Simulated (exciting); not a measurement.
# Electron–core-hole interaction in the F K spectrum of LiAsF6, part 3 of 3

Aim: the F K absorption edge of LiAsF6 with the electron–hole interaction treated explicitly, and what each term of the kernel does.

exciting sodium; X-ray absorption, core-level Bethe-Salpeter equation, exchange and statically screened direct term, Tamm-Dancoff, all-electron LAPW+lo LDA.

So far. Step 6 (Exchange alone): Maxima (height): 0.7 eV (0.51), 6.4 eV (0.58), 10.7 eV (0.62), 11.8 eV (0.59) and 17.4 eV (0.23); 1 lower ones aren't listed. The spectrum differs from the independent-particle run by 2 % r.m.s. Step 7 (A changed run): Wall time by task: xsgeneigvec 42 s, screen 81 s, scrcoulint 98 s, exccoulint 5.1 s, bse 8 s.

### 8. Coarser mesh

Changed against the first singlet run: k mesh from 3×3×3 to 2×2×2.

input.xml reads:

```
<input>
  <title>LiAsF6</title>
  <structure speciespath="." autormt="false" epslat="1.0e-5">
    <crystal>
      <basevect>4.6168755223 2.6655543256 8.1712307263</basevect>
      <basevect>-4.6168755223 2.6655543256 8.1712307263</basevect>
      <basevect>0.0000000000 -5.3311086512 8.1712307263</basevect>
    </crystal>
    <species speciesfile="As.xml" rmt="1.852">
      <atom coord="0.0000000000 0.0000000000 0.0000000000"/>
    </species>
    <species speciesfile="F.xml" rmt="1.342">
      <atom coord="0.2292294700 0.6499861600 0.8881043600"/>
      <atom coord="0.8881043600 0.2292294700 0.6499861600"/>
      <atom coord="0.6499861600 0.8881043600 0.2292294700"/>
      <atom coord="0.1118956400 0.7707705300 0.3500138400"/>
      <atom coord="0.3500138400 0.1118956400 0.7707705300"/>
      <atom coord="0.7707705300 0.3500138400 0.1118956400"/>
    </species>
    <species speciesfile="Li.xml" rmt="1.946">
      <atom coord="0.5000000000 0.5000000000 0.5000000000"/>
    </species>
  </structure>
  <groundstate do="skip" xctype="LDA_PW" ngridk="3 3 3" rgkmax="6.5" gmaxvr="14" nempty="8" swidth="0.001" maxscl="100" epsengy="1e-5"/>
  <xs xstype="BSE" ngridk="2 2 2" ngridq="2 2 2" vkloff="0.097 0.273 0.493" rgkmax="6.5" nempty="35" gqmax="3" lmaxapwwf="5" lmaxemat="2" broad="0.01654" tevout="true">
    <energywindow intv="23.551 25.168" points="439"/>
    <screening screentype="full" nempty="60"/>
    <BSE xas="true" xasspecies="2" xasatom="1" xasedge="K" bsetype="singlet" nstlxas="1 31"/>
    <qpointset>
      <qpoint>0 0 0</qpoint>
    </qpointset>
    <plan>
      <doonly task="xsgeneigvec"/>
      <doonly task="writepmatxs"/>
      <doonly task="scrgeneigvec"/>
      <doonly task="scrwritepmat"/>
      <doonly task="screen"/>
      <doonly task="scrcoulint"/>
      <doonly task="exccoulint"/>
    </plan>
  </xs>
</input>
```

input.xml for the last start (plan only) reads:

```
  <plan>
    <doonly task="bse"/>
  </plan>
```

Started as:

```console
$ OMP_NUM_THREADS=1 mpirun -n 4 exciting
$ OMP_NUM_THREADS=4 exciting
```

Numbers of over 12 decimals in the logs are rounded to 6 here.

What it wrote:

```text
| EXCITING SODIUM started for task xsgeneigvec ( 301)                          =
One-shot GS runs for BSE calculations
One-shot GS runs for k+qmt/2 grids
Info(xsgeneigvec): Generating eigenvectors for Q-point      1
Info(xsgeneigvec): Generation of eigenvectors finished
| EXCITING SODIUM started for task writepmatxs ( 320)                          =
Info(writepmatxs): Momentum matrix elements finished
| EXCITING SODIUM started for task scrgeneigvec ( 401)                         =
One-shot GS runs for BSE calculations
One-shot GS runs for k+qmt/2 grids
[...]
Info(setup_bse_block): Setting up RR part of hamiltonian
Info(setup_bse_block): Singlet spin state
Info(bse): Diagonalizing RR Hamiltonian (TDA)
Info(bse): Invoking Lapack routine ZHEEVR
       496 eigen solutions found in the interval:
         i1=       1 i2=     496
Info(bse): Writing excition energies and oscillator strengths to text file.
Info(makespectrum_dist): Making spectrum using formula for coupling with time reversed AR basis.
Info(makespectrum_dist): Using formalism for vanishing momentum transfer.
Info(writederived): Writing quantities derived from the macroscopic dielectric function.
Info(bselauncher): Spectrum finished for iqmt=  1
Info(bselauncher): All done for BSE type singlet
```

It took 5.4 min on 4 MPI ranks of Intel Xeon at 2.50GHz (Skylake/Cascade Lake), shared host.

Wall time by task: xsgeneigvec 18 s, writepmatxs 12 s, scrgeneigvec 17 s, scrwritepmat 10 s, screen 72 s, scrcoulint 53 s, exccoulint 2.3 min, bse 1.8 s.

These settings are cheaper. Against the singlet run the r.m.s. difference is 8 %. The first bright state moves from -4.24 to -4.17 eV. The lowest bare transition of this run lies at 0.30 eV, against 0.15. A coarse mesh samples few band energies, and it inflates the long-range part of the attraction.

```csv
E (eV),first run,this run
-7.0,0.03,0.03
-6.0,0.07,0.06
-5.0,0.27,0.23
-4.0,0.79,0.88
-3.0,0.13,0.15
-2.0,0.06,0.07
-1.0,0.09,0.09
0.0,0.08,0.07
1.0,0.18,0.17
2.0,0.90,0.87
3.0,0.49,0.49
4.0,0.39,0.36
5.0,0.38,0.37
6.0,0.50,0.54
7.0,0.50,0.45
8.0,0.41,0.42
9.0,0.34,0.35
10.0,0.19,0.20
11.0,0.14,0.15
12.0,0.09,0.10
13.0,0.09,0.08
14.0,0.10,0.09
15.0,0.13,0.14
16.0,0.12,0.11
17.0,0.08,0.08
18.0,0.07,0.08
19.0,0.08,0.08
20.0,0.08,0.08
21.0,0.09,0.10
22.0,0.08,0.10
```

### 9. From independent particles to the full kernel

```csv
level,curve passes 0.15 (eV),highest maximum (eV),its height
IP,-0.1,10.6,0.62
RPA,-0.1,10.7,0.62
singlet,-5.3,-4.3,1.00
```

```csv
E (eV),IP,RPA,singlet
-7.0,0.00,0.00,0.03
-6.0,0.01,0.01,0.07
-5.0,0.01,0.01,0.27
-4.0,0.01,0.01,0.79
-3.0,0.01,0.01,0.13
-2.0,0.02,0.02,0.06
-1.0,0.05,0.04,0.09
0.0,0.19,0.18,0.08
1.0,0.42,0.43,0.18
2.0,0.08,0.08,0.90
3.0,0.05,0.05,0.49
4.0,0.06,0.06,0.39
5.0,0.19,0.18,0.38
6.0,0.53,0.51,0.50
7.0,0.38,0.38,0.50
8.0,0.30,0.30,0.41
9.0,0.42,0.42,0.34
10.0,0.57,0.56,0.19
11.0,0.57,0.58,0.14
12.0,0.57,0.58,0.09
13.0,0.44,0.46,0.09
14.0,0.26,0.27,0.10
15.0,0.18,0.18,0.13
16.0,0.16,0.17,0.12
17.0,0.22,0.22,0.08
18.0,0.21,0.21,0.07
19.0,0.13,0.13,0.08
20.0,0.13,0.13,0.08
21.0,0.15,0.15,0.09
22.0,0.14,0.15,0.08
```

### 10. What came out

```yaml
absorber_and_edge: F K, atom 2
surroundings: 1 As at 1.74 Å and 1 Li at 2.00 Å (bent, 144°, site symmetry 1)
first_bright_state: -4.24 eV from the Kohn–Sham onset, on this mesh
highest_maximum: -4.3 eV
cost_of_the_bse_run: 25 min on 4 MPI ranks of Intel Xeon at 2.50GHz (Skylake/Cascade Lake), shared host; the last task ran on as many threads
```

In words: Is a core exciton bound? Yes on this mesh: the first bright state (over 5 % of the brightest) lies at -4.24 eV from the Kohn–Sham onset and at -4.39 eV from the lowest bare transition of its own mesh; weaker or dark states reach down to -4.29 eV. Exchange alone changes the independent-particle spectrum by 2 % r.m.s. Binding energies aren't converged on 27 k points, and fine structure above the first lines is partly noise of the mesh. Exchange and the short-range direct term aren't converged in the kernel cutoff. The zero comes from the unshifted 3×3×3 ground-state mesh; it is exact only where the band minimum lies on that mesh. The Kohn–Sham onset, 653 eV, is no photon energy: the scale needs a rigid shift. No quasiparticle correction widens the gap or stretches the bands. Vibrations and energy-dependent lifetimes are left out. The structure is a Materials Project entry, computed there, and may be a hypothetical form.

[Banner, clock and machine lines of the logs are left out without a mark of their own.]

[Logs are printed without paths, hosts, clocks, repeated set-up lines and the standing remarks that a program may print on its own settings, such as how far it seeks lower states.]

[Hosts, paths, dates, database ids (printed as entryN), source tags and the programs' standing remarks are cut or masked in the printed files.]
